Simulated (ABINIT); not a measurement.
# Quasiparticle gap of AlP (P6_3mc) in ABINIT, part 2 of 3

Aim: the G0W0 gap of AlP (P6_3mc) on LDA, step by step.

ABINIT 10.8.3; LDA and many-body steps on it, plane waves. Known limits of the many-body steps: not at the basis limit; coarse k mesh.

So far. Step 2 (Ground state): The gap is indirect, with the least direct gap 0.45 eV higher.

## 3. Bands along the symmetry lines

Level of this step: DFT, LDA, plane waves, norm-conserving pseudopotentials (ABINIT).

Levels along a band path, at the cheap level, show where the edges lie and whether the meshes to come will hold them.

The input, run.abi:

```
acell 3*1.0 Angstrom
rprim 
  3.863482788917 0.000000000021 0.000000000000
  -1.931741394477 3.345874242275 0.000000000000
  0.000000000000 0.000000000000 6.341443150000
ntypat 2
znucl 13 15
natom 4
typat 1 1 2 2
xred 
  0.333333333333 0.666666666667 0.000069000000
  0.666666666667 0.333333333333 0.500069000000
  0.333333333333 0.666666666667 0.374931000000
  0.666666666667 0.333333333333 0.874931000000
pp_dirpath "pseudos"
pseudos "Al.upf, P.upf"
ecut 18
iscf -2
irdden 1
kptopt 0
nkpt 75
kpt 
  0.00000000 0.00000000 0.00000000
  0.06250000 0.00000000 0.00000000
  0.12500000 0.00000000 0.00000000
  0.18750000 0.00000000 0.00000000
  0.25000000 0.00000000 0.00000000
  0.31250000 0.00000000 0.00000000
  0.37500000 0.00000000 0.00000000
  0.43750000 0.00000000 0.00000000
  0.50000000 0.00000000 0.00000000
  0.47916667 0.04166667 0.00000000
  0.45833333 0.08333333 0.00000000
  0.43750000 0.12500000 0.00000000
  0.41666666 0.16666666 0.00000000
  0.39583333 0.20833333 0.00000000
  0.37500000 0.25000000 0.00000000
  0.35416666 0.29166666 0.00000000
  0.33333333 0.33333333 0.00000000
  0.29166666 0.29166666 0.00000000
  0.25000000 0.25000000 0.00000000
  0.20833333 0.20833333 0.00000000
  0.16666666 0.16666666 0.00000000
  0.12500000 0.12500000 0.00000000
  0.08333333 0.08333333 0.00000000
  0.04166667 0.04166667 0.00000000
  0.00000000 0.00000000 0.00000000
  0.00000000 0.00000000 0.06250000
  0.00000000 0.00000000 0.12500000
  0.00000000 0.00000000 0.18750000
  0.00000000 0.00000000 0.25000000
  0.00000000 0.00000000 0.31250000
  0.00000000 0.00000000 0.37500000
  0.00000000 0.00000000 0.43750000
  0.00000000 0.00000000 0.50000000
  0.06250000 0.00000000 0.50000000
  0.12500000 0.00000000 0.50000000
  0.18750000 0.00000000 0.50000000
  0.25000000 0.00000000 0.50000000
  0.31250000 0.00000000 0.50000000
  0.37500000 0.00000000 0.50000000
  0.43750000 0.00000000 0.50000000
  0.50000000 0.00000000 0.50000000
  0.47916667 0.04166667 0.50000000
  0.45833333 0.08333333 0.50000000
  0.43750000 0.12500000 0.50000000
  0.41666666 0.16666666 0.50000000
  0.39583333 0.20833333 0.50000000
  0.37500000 0.25000000 0.50000000
  0.35416666 0.29166666 0.50000000
  0.33333333 0.33333333 0.50000000
  0.29166666 0.29166666 0.50000000
  0.25000000 0.25000000 0.50000000
  0.20833333 0.20833333 0.50000000
  0.16666666 0.16666666 0.50000000
  0.12500000 0.12500000 0.50000000
  0.08333333 0.08333333 0.50000000
  0.04166667 0.04166667 0.50000000
  0.00000000 0.00000000 0.50000000
  0.50000000 0.00000000 0.50000000
  0.50000000 0.00000000 0.43750000
  0.50000000 0.00000000 0.37500000
  0.50000000 0.00000000 0.31250000
  0.50000000 0.00000000 0.25000000
  0.50000000 0.00000000 0.18750000
  0.50000000 0.00000000 0.12500000
  0.50000000 0.00000000 0.06250000
  0.50000000 -0.00000000 0.00000000
  0.33333333 0.33333333 0.50000000
  0.33333333 0.33333333 0.43750000
  0.33333333 0.33333333 0.37500000
  0.33333333 0.33333333 0.31250000
  0.33333333 0.33333333 0.25000000
  0.33333333 0.33333333 0.18750000
  0.33333333 0.33333333 0.12500000
  0.33333333 0.33333333 0.06250000
  0.33333333 0.33333333 0.00000000
istwfk *1
nband 15
nbdbuf 2
tolwfr 1e-08
nstep 40
prtwf 0
prtvol 0
indata_prefix "in"
outdata_prefix "out"
tmpdata_prefix "tmp"
```

Launch:

```bash
OMP_NUM_THREADS=1 mpirun -n 4 abinit run.abi > log
```

Numbers of over 12 decimals in the logs are rounded to 6 here.

Output:

```text
.Version 10.8.3 of ABINIT. v10.8.2 released Aug 2026.

 Symmetries : space group P6_3 m c (#186); Bravais hP (primitive hexag.)
[... echo of the input left out ...]
== DATASET  1 ==================================================================
-   mpi_nproc: 4, omp_nthreads: 1 (-1 if OMP is not activated)

--- !DatasetInfo
iteration_state: {dtset: 1, }
dimensions: {natom: 4, nkpt: 75, mband: 15, nsppol: 1, nspinor: 1, nspden: 1, mpw: 2045, }
cutoff_energies: {ecut:  18.0, pawecutdg:  -1.0, }
electrons: {nelect:   1.60000000E+01, charge:   0.00000000E+00, occopt:   1.00000000E+00, tsmear:   1.00000000E-02, }

 Real(R)+Recip(G) space primitive vectors, cartesian coordinates (Bohr,Bohr^-1):
 R(1)=  7.3009244  0.0000000  0.0000000  G(1)=  0.1369690  0.0790791  0.0000000
 R(2)= -3.6504622  6.3227860  0.0000000  G(2)=  0.0000000  0.1581581  0.0000000
 R(3)=  0.0000000  0.0000000 11.9835908  G(3)=  0.0000000  0.0000000  0.0834474
 Unit cell volume ucvol=  5.5318870E+02 bohr^3
 Angles (23,13,12)=  9.00000000E+01  9.00000000E+01  1.20000000E+02 degrees

 getcut: wavevector=  0.0000  0.0000  0.0000  ngfft=  30  30  48
         ecut(hartree)=     18.000   => boxcut(ratio)=   2.09726

--- Pseudopotential description ------------------------------------------------
- Al Generated using ONCVPSP code by D. R. Hamann
- 13.00000   3.00000  180309                  znucl, zion, pspdat
12 -1012 2 -1 1854                            pspcod,pspxc,lmax,lloc,mmax
     nproj     2     2     2
  pspatm : epsatm=    0.57439143
         --- l  ekb(1:nproj) -->
             0    5.725870    0.726131
             1    6.190420    0.914022
             2   -4.229503   -0.925599
 pspatm: atomic psp has been read  and splines computed

- P Generated using ONCVPSP code by D. R. Hamann
- 15.00000   5.00000  180309                  znucl, zion, pspdat
12 -1012 2 -1 1298                            pspcod,pspxc,lmax,lloc,mmax
     nproj     2     2     2
  pspatm : epsatm=    7.03163270
         --- l  ekb(1:nproj) -->
[...]
pspatm: atomic psp has been read  and splines computed

--------------------------------------------------------------------------------

================================================================================
 prteigrs : about to open file out_EIG
 Non-SCF case, kpt    1 (  0.00000  0.00000  0.00000), residuals and eigenvalues=
  3.92E-09  4.94E-09  3.24E-09  3.22E-09  7.61E-09  2.46E-09  4.23E-09  7.47E-09
  5.73E-09  4.76E-09  5.08E-09  5.87E-09  3.69E-09  3.87E-07  8.69E-06
 -2.7416E-01 -2.1250E-01 -5.6472E-02  1.1733E-01  1.1733E-01  1.4737E-01
  1.5160E-01  1.5160E-01  2.3453E-01  2.6361E-01  3.0418E-01  3.0418E-01
[...]
Non-SCF case, kpt    2 (  0.06250  0.00000  0.00000), residuals and eigenvalues=
  9.52E-09  3.89E-09  3.92E-09  7.70E-09  2.31E-09  3.15E-09  8.28E-09  8.54E-09
[...]
Non-SCF case, kpt   74 (  0.33333  0.33333  0.06250), residuals and eigenvalues=
[...]
Non-SCF case, kpt   75 (  0.33333  0.33333  0.00000), residuals and eigenvalues=
[...]
-1.9496E-01 -1.9496E-01 -2.0085E-02 -2.0085E-02 -7.3209E-04  5.5162E-02
  5.5162E-02  6.1279E-02  2.2885E-01  3.7239E-01  3.7239E-01  3.7427E-01
[...]
--- !ResultsGS
iteration_state: {dtset: 1, }
comment   : Summary of ground state results
lattice_vectors:
- [  7.3009244,   0.0000000,   0.0000000, ]
- [ -3.6504622,   6.3227860,   0.0000000, ]
- [  0.0000000,   0.0000000,  11.9835908, ]
lattice_lengths: [   7.30092,    7.30092,   11.98359, ]
lattice_angles: [ 90.000,  90.000, 120.000, ] # degrees, (23, 13, 12)
lattice_volume:   5.5318870E+02
convergence: {deltae:  0.000E+00, res2:  0.000E+00, residm:  9.994E-09, diffor:  0.000E+00, }
etotal    :  -1.87230185E+01
entropy   :   0.00000000E+00
fermie    :   1.51598032E-01
cartesian_stress_tensor: null
pressure_GPa: null
xred      :
- [  3.3333E-01,   6.6667E-01,   6.9000E-05, Al]
- [  6.6667E-01,   3.3333E-01,   5.0007E-01, Al]
- [  3.3333E-01,   6.6667E-01,   3.7493E-01,  P]
- [  6.6667E-01,   3.3333E-01,   8.7493E-01,  P]
cartesian_forces: null
force_length_stats: {min: null, max: null, mean: null, }

 Integrated electronic density in atomic spheres:
 ------------------------------------------------
 Atom  Sphere_radius  Integrated_density
[...]
================================================================================

 ----iterations are completed or convergence reached----

 Mean square residual over all n,k,spin=   57.390E-10; max=  99.942E-10
 reduced coordinates (array xred) for    4 atoms
[...]
0.333333333333      0.666666666667      0.374931000000
       0.666666666667      0.333333333333      0.874931000000

 cartesian coordinates (angstrom) at end:
    1     -1.233e-11     2.230583     0.00043756
    2      1.931741     1.115291     3.171159
    3     -1.233e-11     2.230583     2.377604
    4      1.931741     1.115291     5.548325
 length scales=  1.889726125908  1.889726125908  1.889726125908 bohr
              =  1.000000000000  1.000000000000  1.000000000000 angstroms
 prteigrs : about to open file out_EIG
 Eigenvalues (hartree) for nkpt=  75  k points:
 kpt#   1, nband= 15, wtk=  1.00000, kpt=  0.0000  0.0000  0.0000 (reduced coord)
[...]
kpt#   2, nband= 15, wtk=  1.00000, kpt=  0.0625  0.0000  0.0000 (reduced coord)
[...]
kpt#   3, nband= 15, wtk=  1.00000, kpt=  0.1250  0.0000  0.0000 (reduced coord)
[...]
kpt#  74, nband= 15, wtk=  1.00000, kpt=  0.3333  0.3333  0.0625 (reduced coord)
  -0.19489   -0.19489   -0.02131   -0.02131   -0.00033    0.05719    0.05719    0.06027
   0.23076    0.36062    0.36062    0.37422    0.39341    0.39341    0.43507
 kpt#  75, nband= 15, wtk=  1.00000, kpt=  0.3333  0.3333  0.0000 (reduced coord)
  -0.19496   -0.19496   -0.02009   -0.02009   -0.00073    0.05516    0.05516    0.06128
   0.22885    0.37239    0.37239    0.37427    0.38796    0.38796    0.42825

== END DATASET(S) ==============================================================
================================================================================

 -outvars: echo values of variables after computation  --------
            nband          15
             nkpt          75
          spgroup         186
 [... the other variables as echoed above ...]

 Calculation completed.
```

Elapsed: 19 s, on 4 MPI ranks of Intel Xeon Platinum 8259CL at 2.50GHz (Skylake/Cascade Lake), shared host; peak memory 0.33 GiB.

This step gave:

```
gap                        : 1.808 eV
k of the valence top       : 0, 0, 0
k of the conduction bottom : 0.5, 0, 0
least direct gap           : 2.257 eV
```

The gap is 1.808 eV, as in the run before at this level.

The electronic bands at the labelled points (eV, zero at the top of the highest filled band; v1 is the highest filled band, c1 the lowest empty one):

| point | v4 | v3 | v2 | v1 | c1 | c2 | c3 | c4 |
| --- | --- | --- | --- | --- | --- | --- | --- | --- |
| Γ | -0.93 | -0.12 | 0.00 | 0.00 | 2.26 | 3.05 | 4.15 | 4.15 |
| halfway | -2.50 | -1.69 | -0.74 | -0.45 | 2.52 | 3.97 | 4.36 | 4.91 |
| M | -3.54 | -2.20 | -2.07 | -0.86 | 1.81 | 3.27 | 3.87 | 4.65 |
| halfway | -3.55 | -2.95 | -2.16 | -1.75 | 2.66 | 3.43 | 5.02 | 5.29 |
| K | -4.15 | -2.62 | -2.62 | -2.46 | 2.10 | 6.01 | 6.01 | 6.06 |
| halfway | -3.04 | -2.15 | -1.00 | -0.89 | 3.61 | 3.92 | 4.49 | 4.58 |
| Γ | -0.93 | -0.12 | 0.00 | 0.00 | 2.26 | 3.05 | 4.15 | 4.15 |
| halfway | -0.82 | -0.82 | -0.16 | -0.16 | 2.47 | 3.73 | 4.26 | 4.26 |
| A | -0.51 | -0.51 | -0.51 | -0.51 | 3.08 | 3.08 | 4.67 | 4.67 |
| halfway | -1.97 | -1.97 | -1.17 | -1.17 | 2.91 | 2.91 | 4.68 | 4.68 |
| L | -1.67 | -1.67 | -1.64 | -1.64 | 2.17 | 2.17 | 3.18 | 3.18 |
| halfway | -2.76 | -2.76 | -1.36 | -1.36 | 2.75 | 2.75 | 4.18 | 4.18 |
| H | -3.49 | -3.49 | -1.24 | -1.24 | 2.99 | 2.99 | 4.60 | 4.60 |
| halfway | -1.97 | -1.97 | -1.68 | -1.68 | 3.55 | 3.55 | 4.82 | 4.82 |
| A | -0.51 | -0.51 | -0.51 | -0.51 | 3.08 | 3.08 | 4.67 | 4.67 |
| jump to L | -1.67 | -1.67 | -1.64 | -1.64 | 2.17 | 2.17 | 3.18 | 3.18 |
| halfway | -2.85 | -2.05 | -1.55 | -1.13 | 2.02 | 2.19 | 3.98 | 4.58 |
| M | -3.54 | -2.20 | -2.07 | -0.86 | 1.81 | 3.27 | 3.87 | 4.65 |
| jump to H | -3.49 | -3.49 | -1.24 | -1.24 | 2.99 | 2.99 | 4.60 | 4.60 |
| halfway | -3.97 | -2.83 | -1.94 | -1.94 | 2.86 | 4.12 | 4.12 | 5.95 |
| K | -4.15 | -2.62 | -2.62 | -2.46 | 2.10 | 6.01 | 6.01 | 6.06 |

## 4. Empty states on the mesh, 3×3×2 mesh, 63 bands

The sums over transitions need many empty states on a uniform mesh; this step solves for them.

The input, run.abi:

```
acell 3*1.0 Angstrom
rprim 
  3.863482788917 0.000000000021 0.000000000000
  -1.931741394477 3.345874242275 0.000000000000
  0.000000000000 0.000000000000 6.341443150000
ntypat 2
znucl 13 15
natom 4
typat 1 1 2 2
xred 
  0.333333333333 0.666666666667 0.000069000000
  0.666666666667 0.333333333333 0.500069000000
  0.333333333333 0.666666666667 0.374931000000
  0.666666666667 0.333333333333 0.874931000000
pp_dirpath "pseudos"
pseudos "Al.upf, P.upf"
ecut 18
ngkpt 3 3 2
nshiftk 1
shiftk 0 0 0
kptopt 1
chksymbreak 0
irdden 1
istwfk *1
nband 63
prtvol 0
optdriver 6
gwr_task "HDIAGO"
paral_kgb 0
occopt 1
indata_prefix "in"
outdata_prefix "out"
tmpdata_prefix "tmp"
```

Output:

```text
[banner, memory and clock lines left out]
.Version 10.8.3 of ABINIT. v10.8.2 released Aug 2026.

 Symmetries : space group P6_3 m c (#186); Bravais hP (primitive hexag.)
[... echo of the input left out ...]
== DATASET  1 ==================================================================
-   mpi_nproc: 4, omp_nthreads: 1 (-1 if OMP is not activated)

--- !DatasetInfo
iteration_state: {dtset: 1, }
dimensions: {natom: 4, nkpt: 6, mband: 63, nsppol: 1, nspinor: 1, nspden: 1, mpw: 2040, }
cutoff_energies: {ecut:  18.0, pawecutdg:  -1.0, }
electrons: {nelect:   1.60000000E+01, charge:   0.00000000E+00, occopt:   1.00000000E+00, tsmear:   1.00000000E-02, }

.Using double precision arithmetic; gwpc =  8

- Reading GS density from: in_DEN

--- Pseudopotential description ------------------------------------------------
- Al Generated using ONCVPSP code by D. R. Hamann
- 13.00000   3.00000  180309                  znucl, zion, pspdat
12 -1012 2 -1 1854                            pspcod,pspxc,lmax,lloc,mmax
     nproj     2     2     2
  pspatm : epsatm=    0.57439143
         --- l  ekb(1:nproj) -->
             0    5.725870    0.726131
             1    6.190420    0.914022
             2   -4.229503   -0.925599
 pspatm: atomic psp has been read  and splines computed

- P Generated using ONCVPSP code by D. R. Hamann
- 15.00000   5.00000  180309                  znucl, zion, pspdat
12 -1012 2 -1 1298                            pspcod,pspxc,lmax,lloc,mmax
     nproj     2     2     2
  pspatm : epsatm=    7.03163270
         --- l  ekb(1:nproj) -->
             0    6.795192    1.078292
             1    3.452929    0.907117
             2   -3.024864   -0.802189
 pspatm: atomic psp has been read  and splines computed

   2.43392772E+02                                ecore*ucvol(ha*bohr**3)

 Total charge density [el/Bohr^3]
)     Maximum=    1.2380E-01  at reduced coord.    0.8667    0.4333    0.9167
)     Minimum=    9.8850E-04  at reduced coord.    0.3333    0.6667    0.3750
   Integrated=    1.6000E+01

 === KS gaps after direct diagonalization ===
 Indirect band gap semiconductor
 Fundamental gap:     2.102 (eV)
   VBM:     4.125 (eV) at k: [ 0.0000E+00,  0.0000E+00,  0.0000E+00]
   CBM:     6.227 (eV) at k: [ 3.3333E-01,  3.3333E-01,  0.0000E+00]
 Direct gap:         2.257 (eV) at k: [ 0.0000E+00,  0.0000E+00,  0.0000E+00]

== END DATASET(S) ==============================================================

 -outvars: echo values of variables after computation  --------
           etotal      0.0000000000E+00
            nband          63
             nkpt           6
          spgroup         186
 [... the other variables as echoed above ...]

 Calculation completed.
```

Run time: 18 s. Hardware: 4 MPI ranks; peak memory 1.2 GiB.

This step gave:

```yaml
gap: 2.102 eV
k_of_the_valence_top: 0, 0, 0
k_of_the_conduction_bottom: 0.3333, 0.3333, 0
least_direct_gap: 2.257 eV
k_points_computed: 6
lowest_point_of_the_top_converged_band_above_the_valence_top: 30.69 eV
```

On this mesh the gap is 2.102 eV. The earlier step found 1.808 eV, so this mesh misses an edge.

## 5. Screening, 3×3×2 mesh, 55 bands, screening to 87.1 eV

The RPA dielectric matrix is built and inverted for each q.

This step: RPA screening on LDA, plane waves, norm-conserving pseudopotentials.

run.abi: that of step 4 with these lines changed.

```diff
@@ -22,10 +22,11 @@
 chksymbreak 0
-irdden 1
 istwfk *1
-nband 63
-prtvol 0
-optdriver 6
-gwr_task "HDIAGO"
-paral_kgb 0
 occopt 1
+irdwfk 1
+optdriver 3
+nband 55
+ecuteps 3.2
+inclvkb 2
+awtr 1
+symchi 1
 indata_prefix "in"
```

Output:

```text
.Version 10.8.3 of ABINIT. v10.8.2 released Aug 2026.

 Symmetries : space group P6_3 m c (#186); Bravais hP (primitive hexag.)
[... echo of the input left out ...]
== DATASET  1 ==================================================================
-   mpi_nproc: 4, omp_nthreads: 1 (-1 if OMP is not activated)

--- !DatasetInfo
iteration_state: {dtset: 1, }
dimensions: {natom: 4, nkpt: 6, mband: 55, nsppol: 1, nspinor: 1, nspden: 1, mpw: 2040, }
cutoff_energies: {ecut:  18.0, pawecutdg:  -1.0, }
electrons: {nelect:   1.60000000E+01, charge:   0.00000000E+00, occopt:   1.00000000E+00, tsmear:   1.00000000E-02, }

 SCREENING: Calculation of the susceptibility and dielectric matrices

 Based on a program developped by R.W. Godby, V. Olevano, G. Onida, and L. Reining.
 Incorporated in ABINIT by V. Olevano, G.-M. Rignanese, and M. Torrent.
.Using double precision arithmetic ; gwpc =  8

[... cell and pseudopotentials left out ...]
--------------------------------------------------------------------------------

 ==== K-mesh for the wavefunctions ====
 Number of points in the irreducible wedge :     6
[... list of points left out ...]
 Together with 12 symmetry operations and time-reversal symmetry
 yields    18 points in the full Brillouin Zone.

 ==== Q-mesh for the screening function ====
 Number of points in the irreducible wedge :     6
[... list of points left out ...]
 Together with 12 symmetry operations and time-reversal symmetry
 yields    18 points in the full Brillouin Zone.

 setmesh: FFT mesh size selected  =    18x   18x   32
          total number of points  =        10368

 vcoul_init : cutoff-mode = AUXILIARY_FUNCTION
 q-points for optical limit:   1
     1)      0.000010    0.000020    0.000030

- screening: taking advantage of time-reversal symmetry
- Maximum band index for partially occupied states nbvw = 8
- Remaining bands to be divided among processors   nbcw = 47
- Number of bands treated by each node ~11

 Number of electrons calculated from density =   16.0000; Expected =   16.0000
 average of density, n =  0.028923
 r_s =    2.0209
 omega_plasma =   16.4051 [eV]

 calculating chi0 at frequencies [eV] :
  1    0.000000E+00    0.000000E+00
  2    0.000000E+00    1.640510E+01

--------------------------------------------------------------------------------
  q-point number  1        q = ( 0.000000, 0.000000, 0.000000) [r.l.u.]
--------------------------------------------------------------------------------
[... chi0 elements left out ...]
 For q-point:  0.000010 0.000020 0.000030
  dielectric constant =  11.8632
  dielectric constant without local fields =  13.5824

  Average fulfillment of the sum rule on Im[epsilon] for q-point    1 :     67.18  [%]
[... wings left out ...]
  q-point number  2        q = ( 0.333333, 0.000000, 0.000000) [r.l.u.]
--------------------------------------------------------------------------------
[... chi0 elements left out ...]
  Average fulfillment of the sum rule on Im[epsilon] for q-point    2 :     74.31  [%]

 [... 4 further q-points ...]
```

The job ended after 5.3 s (4 MPI ranks; peak memory 0.37 GiB).

This step gave:

* ε∞ with local fields, on this mesh, along the program's q direction: 11.86
* the same without local fields: 13.58
* plasma frequency: 16.41 eV
* plane waves in the screening matrix: 135

Local fields lower ε∞ by 13 %. On a Γ-centred mesh this coarse the value itself is usually too large, while a short band sum pulls it down.

[end of part 2 of 3]

[Paths, hosts, dates, memory and timing lines, banners, echoed tables and standing remarks are left out of the program output.]

[Logs are printed without paths, hosts, clocks, repeated set-up lines and the standing remarks that a program may print on its own settings, such as how far it seeks lower states.]

[Runs of the session that timed out or met a known fault of the program may be left out.]

[Hosts, paths, dates, database ids (printed as entryN), source tags and the programs' standing remarks are cut or masked in the printed files.]

[G0W0 gaps are taken among the corrected bands and points alone; a level outside them can change the order at an edge.]

[Where the unnamed code stands beside ABINIT at settings called matched, ABINIT's density can come from a denser mesh and the files from another edition; pairs whose starting gaps differed by over 0.03 eV were left out, so agreement reads better than it is.]
